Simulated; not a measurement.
Consider GdCu2Si2, space group I4/mmm.

The structure is tetragonal, space group I4/mmm (No. 139). Conventional cell: a = 3.922 Å, b = 3.922 Å, c = 9.993 Å, α = 90.00°, β = 90.00°, γ = 90.00°. Nearest to Gd lie 10 Si at 3.07 to 3.68 Å and 8 Cu at 3.18 Å. Si has 4 Cu at 2.29 Å and 5 Si at 2.64 to 3.64 Å and 5 Gd at 3.07 to 3.68 Å nearest. Nearest to Cu lie 4 Si at 2.29 Å and 4 Cu at 2.77 Å and 4 Gd at 3.18 Å. Farther neighbours are not listed.

```yaml
crystal:
  lattice:
    - [-1.96100, 1.96100, 4.99650]
    - [1.96100, -1.96100, 4.99650]
    - [3.92200, 3.92200, -9.99300]
  atoms:
    - { symbol: Gd, position: [0.00000, 0.00000, 0.00000] }
    - { symbol: Gd, position: [0.00000, 0.00000, 0.50000] }
    - { symbol: Si, position: [0.36800, 0.36800, 0.00000] }
    - { symbol: Si, position: [0.36800, 0.36800, 0.50000] }
    - { symbol: Si, position: [0.63200, 0.63200, 0.00000] }
    - { symbol: Si, position: [0.63200, 0.63200, 0.50000] }
    - { symbol: Cu, position: [0.75000, 0.25000, 0.25000] }
    - { symbol: Cu, position: [0.75000, 0.25000, 0.75000] }
    - { symbol: Cu, position: [0.25000, 0.75000, 0.25000] }
    - { symbol: Cu, position: [0.25000, 0.75000, 0.75000] }
```

Method: PBE with U = 7.8 eV on Gd f; plane-wave spin-polarised DFT, collinear, default PAW files, self-consistent single point. Run with cutoff 420 eV, 14×14×7 k-mesh, Fermi-Dirac occupations, smearing width 0.1 eV, search for lower states off, initial order antiferro q=(0,0,1/2) +-, supercell matrix ([1, 0, 0], [0, 1, 0], [0, 0, 2]), start orbitals atoms, PAW set soft 2, starting moments 7 -7 0 0 0 0 0 0 0 0 μB. Functional: PBE with U = 7.8 eV on Gd f. The cell is a database entry; whether it is the phase that this substance takes at low temperature was not checked, so the results belong to this structure alone. The program's own search for lower states was off in the run that this rests on. The 4f shell is half filled, so it carries no orbital moment to first order.

**Question.** Predict the site moment.

By Hund's rule a half-filled 4f shell holds seven parallel spins, so Gd carries about 7 μB. Opposed moments of equal size cancel, so the cell has no net moment. Symmetry leaves 3 kinds of site among the 10 atoms, and equivalent atoms carry values of equal size. Of the site moment by atom, the largest in size is 7.09 μB, on Gd1.

Site moment by atom:

```
atom  site moment (μB)
 Gd1              7.09
 Gd2             -7.09
 Si3              0.00
 Si4              0.00
 Si5              0.00
 Si6              0.00
 Cu7              0.00
 Cu8              0.00
 Cu9              0.00
Cu10              0.00
```

Measured cost: 1.8 min on 4 threads of Intel Xeon Platinum 8259CL at 2.50GHz (Skylake/Cascade Lake), shared host (SCF, PBE+U, spin-polarised, GdCu2Si2, 10 atoms, k-mesh 14×14×7, cutoff 420 eV).

[Logs and program files are shortened in this print: banners, set-up blocks, solver, clock and traceback lines can be left out without a mark of their own.]

[Logs are printed without paths, hosts, clocks, repeated set-up lines and the standing remarks that a program may print on its own settings, such as how far it seeks lower states.]

[Hosts, paths, dates, database ids (printed as entryN), source tags and the programs' standing remarks are cut or masked in the printed files.]

[Where a cell is said to come from a database of computed structures, the database is the Materials Project.]
